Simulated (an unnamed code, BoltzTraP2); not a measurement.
## CdWO4: band edges, effective masses and transport

How do electrons and holes move in CdWO4? Find the band edges, their curvature and the transport coefficients against doping.

Main program and level: unnamed code; DFT LDA, scalar-relativistic, plane waves, PAW.

**What experiment says.**

“Optical absorption of divalent metal tungstates: Correlation between the band-gap energy and the cation ionic radius” (2008, arxiv:0807.2115) reports for CdWO4, wolframite, by optical absorption (thin cleaved platelet of Czochralski crystal, 10-30 um thick, 300 K): band gap (direct gap from absorption edge with Urbach fit) 4.15 eV [Room-temperature gap from Urbach-type absorption tail with excitonic effects; close to …].

**1. Set-up**

Symmetry: P2/c, No. 13, monoclinic system. Conventional cell: a = 5.040 Å, b = 5.870 Å, c = 5.084 Å, α = 90.00°, β = 91.48°, γ = 90.00°. Nearest to Cd lie 6 O at 2.20 to 2.43 Å. Nearest to W lie 6 O at 1.78 to 2.15 Å. Nearest to O lie 2 W at 1.92 to 2.15 Å and 1 Cd at 2.20 Å. O has 1 W at 1.78 Å and 2 Cd at 2.28 to 2.43 Å nearest. Farther neighbours and most contacts between anions are not listed.

**2. A first look on a coarse mesh**

A coarse mesh with broad smearing shows cheaply whether there is a gap and how far the cell is from rest. The later settings follow from it.

File input.yaml:

```yaml
crystal:
  lattice:
    - [5.04, 0.0, 0.0]
    - [0.0, 5.8701, 0.0]
    - [-0.130957, 0.0, 5.082413]
  atoms:
    - { symbol: Cd, position: [0.5, 0.69729, 0.25] }
    - { symbol: Cd, position: [0.5, 0.30271, 0.75] }
    - { symbol: W, position: [0.0, 0.17855, 0.25] }
    - { symbol: W, position: [0.0, 0.82145, 0.75] }
    - { symbol: O, position: [0.2018, 0.0955, 0.9504] }
    - { symbol: O, position: [0.7982, 0.0955, 0.5496] }
    - { symbol: O, position: [0.7982, 0.9045, 0.0496] }
    - { symbol: O, position: [0.2018, 0.9045, 0.4504] }
    - { symbol: O, position: [0.242, 0.3703, 0.3839] }
    - { symbol: O, position: [0.758, 0.3703, 0.1161] }
    - { symbol: O, position: [0.758, 0.6297, 0.6161] }
    - { symbol: O, position: [0.242, 0.6297, 0.8839] }
kpoints:
  mp_grid: { grid: [4, 4, 4] }
hamiltonian:
  xc: lda
scf:
  occupations: { method: gaussian, width: 0.05 }
output:
  forces: true
  stress: true
  eigenvalues: true
```

Started as:

```bash
$ dft run input.yaml --threads 4 --pin off --max-ram 10240MiB --backend cpu --events-out ev --progress --plain --runs-dir out
```

Numbers of over 12 decimals in the logs are rounded to 6 here.

Log:

```text
Engine: dft, x86_64-unknown-linux-gnu
Pseudopotentials: kind: paw
Pseudopotential: Cd, paw, valence charge 20, recommended cutoff 420 eV (normal), Cd.paw
Pseudopotential: W, paw, valence charge 14, recommended cutoff 420 eV (normal), W.paw
Pseudopotential: O, paw, valence charge 6, recommended cutoff 420 eV (normal), O.paw
Functional definition: SPW92
  exchange = slater_x
  correlation = pw_c
Crystal: 12 atoms, lattice volume = 150.365 Å³
Basis set: ecut = 420 eV, 2943 PW (Γ)
Bands: 70, of which v1, the nominal top of the filled ones, is band 58 counted from 1 (57 counted from 0)
Symmetry: 4 space group operations
Space group: P2/c (ITA 13), of the structure as read, at distance tolerance 5.3e-5 Å
k-points: 30 of 64
Non-local potential: Cd, projectors of the file, l = 0: 3, l = 1: 2, l = 2: 2, l = 3: 1
Non-local potential: W, projectors of the file, l = 0: 3, l = 1: 2, l = 2: 2, l = 3: 1
Non-local potential: O, projectors of the file, l = 0: 2, l = 1: 2, l = 2: 1
PAW form: soft (Blöchl's): semilocal exchange-correlation on the pseudo side does not see the compensation charge
PAW frozen core: Cd, regenerated for the run's functional, and the local potential with it (the file was generated under x = pbe(κ = 0.804, μ = 0.219515), c = pbe(β = 0.066725))
PAW frozen core: W, regenerated for the run's functional, and the local potential with it (the file was generated under x = pbe(κ = 0.804, μ = 0.219515), c = pbe(β = 0.066725))
PAW frozen core: O, regenerated for the run's functional, and the local potential with it (the file was generated under x = pbe(κ = 0.804, μ = 0.219515), c = pbe(β = 0.066725))
PAW one-centre angular grid: Cd, 590 points (default); XC on 64 Gauss nodes
PAW one-centre angular grid: W, 590 points (default); XC on 64 Gauss nodes
PAW one-centre angular grid: O, 110 points (default); XC on 64 Gauss nodes
Initial density: superposition of atomic densities (neutral atoms: chi_scale 0, normalization atom), corrected by the library's trained network
Initial wavefunctions: pseudopotential atomic-orbital guess
Functional: x = slater, c = lda
SCF iter   1: F=—  HF=-40940.156066 eV  |F-HF|=—  |Δ(HF+E_count)|=         —  Δρ=2.13e-2  dr2=6.38e-1  ethr=1.77e-3  ⟨swp⟩=6.3  Hψ=7848  notcnv=0  defer=12
preconditioner: auto → Resta (q_TF=auto, 2.613 Å⁻¹)  ε∞=6.7  [insulator: Δε(μ)=2.731 eV  Ē_g=11.627 eV  σ=0.050 eV  W_gap=1.00  n_scr=40 (ndim 8)  ℏωp=27.8 eV  f_vac=0.057  D(μ)=0.00/eV (n_scr^D=0)  ε∞_Penn≈6.7]
SCF iter   2: F=—  HF=-40940.024800 eV  |F-HF|=—  |Δ(HF+E_count)|=   1.31e-1  Δρ=7.16e-3  dr2=7.36e-2  ethr=5.50e-4  ⟨swp⟩=2.0  Hψ=3337  notcnv=0  defer=149
SCF iter   3: F=—  HF=-40940.011528 eV  |F-HF|=—  |Δ(HF+E_count)|=   1.33e-2  Δρ=2.86e-3  dr2=1.05e-2  ethr=6.34e-5  ⟨swp⟩=2.0  Hψ=3169  notcnv=0  defer=59
automatic band count: iteration 3 solves 67 bands in place of 70: the levels show a gap, and the empty bands left out lie too high to hold charge; the band table lists the bands solved (type scf.n_extra_bands for more)
SCF iter   4: F=—  HF=-40940.009017 eV  |F-HF|=—  |Δ(HF+E_count)|=   2.51e-3  Δρ=1.28e-3  dr2=2.40e-3  ethr=9.01e-6  ⟨swp⟩=2.1  Hψ=2860  notcnv=0  defer=59
SCF iter   5: F=—  HF=-40940.008610 eV  |F-HF|=—  |Δ(HF+E_count)|=   4.07e-4  Δρ=3.63e-4  dr2=1.47e-4  ethr=2.07e-6  ⟨swp⟩=2.0  Hψ=2876  notcnv=0  defer=59
SCF iter   6: F=—  HF=-40940.008608 eV  |F-HF|=—  |Δ(HF+E_count)|=   2.76e-6  Δρ=1.09e-4  dr2=1.55e-5  ethr=1.26e-7  ⟨swp⟩=2.1  Hψ=2796  notcnv=0  defer=59
SCF iter   7: F=—  HF=-40940.008619 eV  |F-HF|=—  |Δ(HF+E_count)|=   1.15e-5  Δρ=3.10e-5  dr2=1.58e-6  ethr=1.34e-8  ⟨swp⟩=2.3  Hψ=3049  notcnv=0  defer=59
SCF iter   8: F=-40940.008620 eV  HF=-40940.008620 eV  |F-HF|=3.55e-9  |Δ(HF+E_count)|=   6.71e-7  Δρ=6.35e-6  dr2=9.14e-8  ethr=8.62e-11  ⟨swp⟩=8.5  Hψ=9006  notcnv=0
SCF 1 converged in 8 iterations: F = -40940.008620 eV  dr2 = 9.14e-8
  greatest PAW one-centre occupation: 1.000 electrons in one spin orbital (limit 2), on the Cd atom at site 1 (counted from 0), in its partial waves of l = 0
SCF converged after 8 iterations
Free energy (F): -40940.008620 eV
Harris-Foulkes:  -40940.008620 eV  (|F-HF|=3.55e-9)
Internal energy: -40940.008620 eV  (E = F + TS)
E sigma→0 (E₀):  -40940.008620 eV
Fermi energy:    10.210660 eV
--- Per-component energies (eV) ---
  E_band       = -1375.416223
  E_kinetic    = 3291.750557
  E_local      = -11333.043613  (includes V_loc(G=0)·N_el)
  E_nonlocal   = 494.487108
  E_hartree    = 4733.613295
  E_xc         = -1452.118175
  E_vxc        = -1654.584544  (∫ρ·V_xc dr)
  E_paw        = -25693.169640  (= ΣΔE_a)
  E_vpaw       = -1641.283124  (= ΣTr[D̂ρ^β])
  E_aug_tail   = 0.019780  (compensation charges beyond the density's cutoff)
  E_ewald      = -10984.422747
  E_core_change = 2.874815  (= ΣΔE_core)
  E_smearing   = -0.000000  (= −TS)
  E_closure    = -0.000000  (closes the sum)
  Σ components = -40940.008620   (vs F -40940.008620, Δ=0.00e0)
--- Forces (eV/Å), atoms counted from 1 ---
  atom   1  Cd     0.00000000    -0.12856368    -0.00000000
  atom   2  Cd     0.00000000     0.12856368     0.00000000
  atom   3  W      0.00000000    -0.36430957    -0.00000000
  atom   4  W      0.00000000     0.36430957     0.00000000
  atom   5  O     -0.16796885     0.02593321     0.01283763
  atom   6  O      0.16796885     0.02593321    -0.01283763
  atom   7  O      0.16796885    -0.02593321    -0.01283763
  atom   8  O     -0.16796885    -0.02593321     0.01283763
  atom   9  O      0.16967225     0.05324732     0.12860589
  atom  10  O     -0.16967225     0.05324732    -0.12860589
  atom  11  O     -0.16967225    -0.05324732    -0.12860589
  atom  12  O      0.16967225    -0.05324732     0.12860589
  max |Σ_I F_I| component: 6.94e-18 eV/Å
--- Stress (GPa, compression-positive) ---
       -5.860962       0.000000       0.616569
        0.000000      -4.988785      -0.000000
        0.616569      -0.000000      -6.567162
  P = ⅓ Tr σ = -5.8056 GPa (-58.056 kbar)
--- Band table (eV; the first three rows and the last of 30) ---
  k-point 0: bands = [... 54 lower, 8.0801, 8.1974, 8.4067, 8.4594, 12.0845, 12.5327, 12.5437, 12.6940, ... 5 higher]
  k-point 1: bands = [... 54 lower, 8.0345, 8.2603, 8.4431, 8.6720, 12.1042, 12.2077, 12.5020, 12.5033, ... 5 higher]
  k-point 2: bands = [... 54 lower, 8.1625, 8.1625, 8.5980, 8.5980, 12.1223, 12.1223, 12.6006, 12.6006, ... 5 higher]
  k-point 29: bands = [... 54 lower, 7.8819, 7.8819, 8.2753, 8.2753, 12.4184, 12.4184, 12.6572, 12.6572, ... 5 higher]
```

Elapsed: 9.8 s, on 4 threads of Intel Xeon at 2.50GHz (Skylake/Cascade Lake), shared host; peak memory 0.68 GiB.

Reading the cycles: dr2 is the Hartree energy of the density residual (eV), the measure of convergence; HF is the Harris–Foulkes estimate of the energy, which meets the free energy F at convergence.

A gap read on the k-mesh alone can miss the band edges.

Numbers from this step:

```
free energy                         : -40940.0086 eV
pressure                            : -5.806 GPa
energy per atom                     : -3411.6674 eV
volume per atom                     : 12.53 Å³/atom
VBM k                               : 0, 0.25, 0.25
CBM k                               : 0, -0.5, 0
gap on the ground-state mesh        : 2.973 eV
direct gap on the ground-state mesh : 2.975 eV
```

Force by atom:

```csv
atom,x (eV/Å),y (eV/Å),z (eV/Å),size
Cd1,0.000,-0.129,0.000,0.129
Cd2,0.000,0.129,0.000,0.129
W3,0.000,-0.364,0.000,0.364
W4,0.000,0.364,0.000,0.364
O5,-0.168,0.026,0.013,0.170
O6,0.168,0.026,-0.013,0.170
O7,0.168,-0.026,-0.013,0.170
O8,-0.168,-0.026,0.013,0.170
O9,0.170,0.053,0.129,0.219
O10,-0.170,0.053,-0.129,0.219
O11,-0.170,-0.053,-0.129,0.219
O12,0.170,-0.053,0.129,0.219
```

The cell starts stretched (-5.8 GPa), and the mesh shows a gap of 2.97 eV.

**3. Run at the given cell**

The cell keeps its given size, so that the results do not carry the functional's error in volume. The ions relax in it.

input.yaml, as its differences from that of step 2:

```diff
@@ -19,3 +19,3 @@
 kpoints:
-  mp_grid: { grid: [4, 4, 4] }
+  mp_grid: { grid: [6, 4, 6] }
 hamiltonian:
@@ -23,3 +23,3 @@
 scf:
-  occupations: { method: gaussian, width: 0.05 }
+  occupations: { method: gaussian, width: 0.02 }
 output:
@@ -28 +28,10 @@
   eigenvalues: true
+  populations: true
+  write_density: true
+  write_potential: true
+  elf: true
+  volumetric_format: npy
+relax:
+  adjacent_minimum: "off"
+  f_tol: 0.001
+  max_steps: 60
```

Log:

```text
[...]
Crystal: 12 atoms, lattice volume = 150.365 Å³
Basis set: ecut = 420 eV, 2943 PW (Γ)
Bands: 70, of which v1, the nominal top of the filled ones, is band 58 counted from 1 (57 counted from 0)
Symmetry: 4 space group operations
[...]
k-points: 60 of 144
[...]
SCF iter   1: F=—  HF=-40940.155585 eV  |F-HF|=—  |Δ(HF+E_count)|=         —  Δρ=2.13e-2  dr2=6.38e-1  ethr=1.77e-3  ⟨swp⟩=6.5  Hψ=15400  notcnv=0  defer=32
[...]
SCF iter   8: F=-40940.008109 eV  HF=-40940.008109 eV  |F-HF|=3.62e-9  |Δ(HF+E_count)|=   6.57e-7  Δρ=6.35e-6  dr2=9.13e-8  ethr=8.62e-11  ⟨swp⟩=13.3  Hψ=31769  notcnv=0
SCF 1 converged in 8 iterations: F = -40940.008109 eV  dr2 = 9.13e-8
[...]
relax step   1: F+E_penalty+E_count = -40940.00810914 eV  Δ(F+E_penalty+E_count) = +0.000e0 eV  max|allowed force component| = 3.644e-1 eV/Å  Δτ_max = 0.0000 Å  (8 SCF iters, dr2 threshold 1.00e-7 eV, accepted)
[...]
iter 1 solved again at ethr=9.12e-6 eV; its pass at ethr=3.10e-3 eV (dr2=1.06e-2 eV) is discarded
[...]
SCF iter   5: F=-40940.023829 eV  HF=-40940.023834 eV  |F-HF|=4.60e-6  |Δ(HF+E_count)|=   1.15e-5  Δρ=6.06e-5  dr2=6.74e-6  ethr=7.16e-9  ⟨swp⟩=14.6  Hψ=35851  notcnv=0
SCF 2 converged in 5 iterations: F = -40940.023829 eV  dr2 = 6.74e-6
relax step   2: F+E_penalty+E_count = -40940.02382933 eV  Δ(F+E_penalty+E_count) = -1.572e-2 eV  max|allowed force component| = 2.151e-1 eV/Å  Δτ_max = 0.0204 Å  (5 SCF iters, dr2 threshold 8.30e-6 eV, accepted)
SCF iter   1: F=—  HF=-40940.047391 eV  |F-HF|=—  |Δ(HF+E_count)|=         —  Δρ=5.44e-3  dr2=5.15e-2  ethr=1.65e-4  ⟨swp⟩=3.7  Hψ=8975  notcnv=0  defer=313
[...]
SCF iter   6: F=-40940.031138 eV  HF=-40940.031139 eV  |F-HF|=1.83e-6  |Δ(HF+E_count)|=   9.18e-7  Δρ=3.91e-5  dr2=2.57e-6  ethr=2.49e-9  ⟨swp⟩=17.8  Hψ=40224  notcnv=0
SCF 3 converged in 6 iterations: F = -40940.031138 eV  dr2 = 2.57e-6
relax step   3: F+E_penalty+E_count = -40940.03113761 eV  Δ(F+E_penalty+E_count) = -7.308e-3 eV  max|allowed force component| = 7.018e-2 eV/Å  Δτ_max = 0.0337 Å  (6 SCF iters, dr2 threshold 2.89e-6 eV, accepted)
[...]
relax step   4: F+E_penalty+E_count = -40940.03149739 eV  Δ(F+E_penalty+E_count) = -3.598e-4 eV  max|allowed force component| = 5.017e-2 eV/Å  Δτ_max = 0.0049 Å  (6 SCF iters, dr2 threshold 5.25e-7 eV, accepted)
[...]
relax step   5: F+E_penalty+E_count = -40940.03163362 eV  Δ(F+E_penalty+E_count) = -1.362e-4 eV  max|allowed force component| = 1.348e-2 eV/Å  Δτ_max = 0.0019 Å  (5 SCF iters, dr2 threshold 2.68e-7 eV, accepted)
[...]
relax step   6: F+E_penalty+E_count = -40940.03165407 eV  Δ(F+E_penalty+E_count) = -2.046e-5 eV  max|allowed force component| = 5.054e-3 eV/Å  Δτ_max = 0.0010 Å  (5 SCF iters, dr2 threshold 1.31e-8 eV, accepted)
[...]
relax step   7: F+E_penalty+E_count = -40940.03165847 eV  Δ(F+E_penalty+E_count) = -4.392e-6 eV  max|allowed force component| = 1.161e-3 eV/Å  Δτ_max = 0.0002 Å  (5 SCF iters, dr2 threshold 1.85e-9 eV, accepted)
SCF iter   1: F=—  HF=-40940.031659 eV  |F-HF|=—  |Δ(HF+E_count)|=         —  Δρ=8.12e-6  dr2=6.73e-8  ethr=2.73e-10  ⟨swp⟩=3.0  Hψ=12060  notcnv=0
[...]
SCF iter   4: F=-40940.031659 eV  HF=-40940.031659 eV  |F-HF|=2.04e-10  |Δ(HF+E_count)|=  7.93e-10  Δρ=5.10e-7  dr2=3.81e-10  ethr=1.00e-12  ⟨swp⟩=8.0  Hψ=24846  notcnv=0
SCF 8 converged in 4 iterations: F = -40940.031659 eV  dr2 = 3.81e-10
relax step   8: F+E_penalty+E_count = -40940.03165852 eV  Δ(F+E_penalty+E_count) = -5.270e-8 eV  max|allowed force component| = 2.957e-4 eV/Å  Δτ_max = 0.0000 Å  (4 SCF iters, accepted)
SCF converged after 4 iterations
Free energy (F): -40940.031659 eV
[...]
Internal energy: -40940.031659 eV  (E = F + TS)
E sigma→0 (E₀):  -40940.031659 eV
Fermi energy:    10.203604 eV
[...]
--- Forces (eV/Å), atoms counted from 1 ---
  atom   1  Cd     0.00000000     0.00010793    -0.00000000
  atom   2  Cd     0.00000000    -0.00010793     0.00000000
  atom   3  W      0.00000000    -0.00029569    -0.00000000
  atom   4  W      0.00000000     0.00029569     0.00000000
  atom   5  O      0.00003648     0.00006550     0.00010818
  atom   6  O     -0.00003648     0.00006550    -0.00010818
  atom   7  O     -0.00003648    -0.00006550    -0.00010818
  atom   8  O      0.00003648    -0.00006550     0.00010818
  atom   9  O      0.00008573     0.00004632     0.00000672
  atom  10  O     -0.00008573     0.00004632    -0.00000672
  atom  11  O     -0.00008573    -0.00004632    -0.00000672
  atom  12  O      0.00008573    -0.00004632     0.00000672
  max |Σ_I F_I| component: 0.00e0 eV/Å
--- Stress (GPa, compression-positive) ---
       -5.943650       0.000000       0.207532
        0.000000      -4.679133      -0.000000
        0.207532      -0.000000      -5.969930
  P = ⅓ Tr σ = -5.5309 GPa (-55.309 kbar)
--- Band table (eV; the first three rows and the last of 60) ---
  k-point 0: bands = [... 54 lower, 8.0015, 8.1653, 8.4280, 8.4315, 12.1371, 12.5169, 12.5317, 12.5772, ... 8 higher]
  k-point 1: bands = [... 54 lower, 7.9380, 8.2378, 8.4293, 8.5866, 12.1817, 12.2149, 12.4753, 12.5005, ... 8 higher]
  k-point 2: bands = [... 54 lower, 8.0353, 8.2647, 8.5035, 8.6883, 12.0367, 12.2221, 12.4474, 12.5849, ... 8 higher]
  k-point 59: bands = [... 54 lower, 7.8911, 7.8911, 8.3219, 8.3219, 12.3417, 12.3417, 12.6202, 12.6202, ... 8 higher]
--- Relaxed structure (8 steps of the walk, 8 accepted, 0 SCFs on fresh bases) ---
  F+E_penalty+E_count = -40940.03165852 eV   max|allowed force component| = 2.957e-4 eV/Å
  atoms:
    - { symbol: Cd, position: [0.500000, 0.689536, 0.250000] }
    - { symbol: Cd, position: [0.5, 0.310464, 0.750000] }
    - { symbol: W, position: [-8.673617379884035e-19, 0.174782, 0.250000] }
    - { symbol: W, position: [0.0, 0.825218, 0.750000] }
    - { symbol: O, position: [0.197779, 0.098934, 0.945774] }
    - { symbol: O, position: [0.802221, 0.098934, 0.554226] }
    - { symbol: O, position: [0.802221, 0.901066, 0.054226] }
    - { symbol: O, position: [0.197779, 0.901066, 0.445774] }
    - { symbol: O, position: [0.244906, 0.365994, 0.384116] }
    - { symbol: O, position: [0.755094, 0.365994, 0.115884] }
    - { symbol: O, position: [0.755094, 0.634006, 0.615884] }
    - { symbol: O, position: [0.244906, 0.634006, 0.884116] }
--- Löwdin populations: 12 sites ---
  site symbol       q [e]
     0     Cd     18.5083
     1     Cd     18.5083
     2      W     12.2349
     3      W     12.2349
     4      O      6.7712
     5      O      6.7712
     6      O      6.7712
     7      O      6.7712
     8      O      6.7040
     9      O      6.7040
    10      O      6.7040
    11      O      6.7040
  spilling = 0.005283 (of n_electrons = 116.000000)
```

Run time: 2.4 min. Hardware: 4 threads; peak memory 0.87 GiB.

Step by step:

```csv
step,energy less that of the first step (eV),largest force component (eV/Å)
1,0.0000,0.3644
2,-0.0157,0.2151
3,-0.0230,0.0702
4,-0.0234,0.0502
5,-0.0235,0.0135
6,-0.0235,0.0051
7,-0.0235,0.0012
8,-0.0235,0.0003
```

Forces are held to the 4 operations that the run works with; a distortion that breaks them can't arise in this run.

The atoms that moved most (Å):

```csv
atom,dx,dy,dz,length
Cd2,0.000,0.046,0.000,0.046
Cd1,0.000,-0.046,0.000,0.046
O7,0.020,-0.020,0.024,0.037
O5,-0.020,0.020,-0.024,0.037
O8,-0.020,-0.020,-0.024,0.037
O6,0.020,0.020,0.024,0.037
O12,0.015,0.025,0.001,0.029
O9,0.015,-0.025,0.001,0.029
```

The relaxed structure:

```cif
data_structure
_symmetry_space_group_name_H-M 'P 1'
_symmetry_Int_Tables_number 1
_cell_length_a 5.0400
_cell_length_b 5.8701
_cell_length_c 5.0841
_cell_angle_alpha 90.000
_cell_angle_beta 91.476
_cell_angle_gamma 90.000
_cell_volume 150.36
loop_
_atom_site_label
_atom_site_type_symbol
_atom_site_fract_x
_atom_site_fract_y
_atom_site_fract_z
_atom_site_occupancy
Cd1 Cd 0.50000 0.68954 0.25000 1
Cd2 Cd 0.50000 0.31046 0.75000 1
W3 W 0.00000 0.17478 0.25000 1
W4 W 0.00000 0.82522 0.75000 1
O5 O 0.19778 0.09893 0.94577 1
O6 O 0.80222 0.09893 0.55423 1
O7 O 0.80222 0.90107 0.05423 1
O8 O 0.19778 0.90107 0.44577 1
O9 O 0.24491 0.36599 0.38412 1
O10 O 0.75509 0.36599 0.11588 1
O11 O 0.75509 0.63401 0.61588 1
O12 O 0.24491 0.63401 0.88412 1
```

Numbers from this step:

```
free energy                         : -40940.0317 eV
pressure                            : -5.531 GPa
energy per atom                     : -3411.6693 eV
VBM k                               : 0.1667, -0.5, -0.5
CBM k                               : 0, -0.5, 0.1667
gap on the ground-state mesh        : 2.907 eV
direct gap on the ground-state mesh : 2.968 eV
```

Electrostatic potential energy in the ab plane at fractional z = 0.250, with atoms of Cd and W within 0.2 Å of it. With pseudopotentials it is smooth inside the atoms' cores, unlike the true potential.

Ten even steps from '0' (-47 eV) to '9' (16 eV), each cell a mean:
```
88999999999998
99999988899999
99999766789999
99998654578999
99997543468999
99997544568999
99998655679999
99999887899999
99999999999999
88878999997788
56778999997775
02689999998741
00489999998610
00489999998620
02689999999741
56899999999876
```
Columns run along a (5.0 Å; values clipped at the 3rd and 97th percentile), rows up along b (5.9 Å). Atoms in or near the plane, at fractional coordinates: Cd at (0.50, 0.69), W at (0.00, 0.17).

ELF in the ab plane at fractional z = 0.250, with atoms of Cd and W within 0.2 Å of it. It is the smooth field of the valence electrons, not physical close to the nuclei.

Ten even steps from '_' (0.01) to '@' (0.84), each cell a mean:
```
..::====::..______..--==--..
..--++==::..........--++==..
__::==--..::--==--..::----..
__........==**##++--......__
________::++%%@@##==..______
________::++##%%**--..______
________..--++++==::________
__..----::....::....::--::__
..==##%%##--____..++####**::
..==%%@@%%**..__--%%@@@@**::
----**%%%%**..__--##@@%%==--
##**==****==..__::++##++==##
--##==::--..______::--::**++
--%%++..____________..::##**
%%##::________________..==%%
--::......__________......::
```
Columns run along a (5.0 Å), rows up along b (5.9 Å). Atoms in or near the plane, at fractional coordinates: Cd at (0.50, 0.69), W at (0.00, 0.17).

Valence density in the ab plane at fractional z = 0.250, with atoms of Cd and W within 0.2 Å of it. It is the smooth field of the valence electrons, not physical close to the nuclei.

Values in e/Å³, 16 rows by 14 columns, each cell a mean:
```
 0  0  0  0  0  0  0  0  0  0  0  0  0  0
 0  0  0  0  0  0  0  0  0  0  0  0  0  0
 0  0  0  0  0  1  2  2  1  0  0  0  0  0
 0  0  0  0  0  2  8 11  5  1  0  0  0  0
 0  0  0  0  1  5 16 22 10  2  0  0  0  0
 0  0  0  0  1  4 12 16  8  2  0  0  0  0
 0  0  0  0  0  1  3  4  2  1  0  0  0  0
 0  0  0  0  0  0  0  1  0  0  0  0  0  0
 0  0  0  1  0  0  0  0  0  0  1  1  0  0
 0  0  1  1  1  0  0  0  0  1  1  1  1  0
 1  1  1  1  1  0  0  0  0  1  1  1  1  1
 4  3  1  1  0  0  0  0  0  0  1  1  2  3
 5  4  2  0  0  0  0  0  0  0  0  1  3  5
 5  4  1  0  0  0  0  0  0  0  0  1  3  5
 4  2  1  0  0  0  0  0  0  0  0  0  1  3
 1  1  0  0  0  0  0  0  0  0  0  0  0  1
```
Columns run along a (5.0 Å), rows up along b (5.9 Å). Atoms in or near the plane, at fractional coordinates: Cd at (0.50, 0.69), W at (0.00, 0.17).

[end of part 1 of 4]

[Launcher and loader lines and one remark on files are left out of these logs.]

[Logs are printed without paths, hosts, clocks, repeated set-up lines and the standing remarks that a program may print on its own settings, such as how far it seeks lower states.]

[Hosts, paths, dates, database ids (printed as entryN), source tags and the programs' standing remarks are cut or masked in the printed files.]
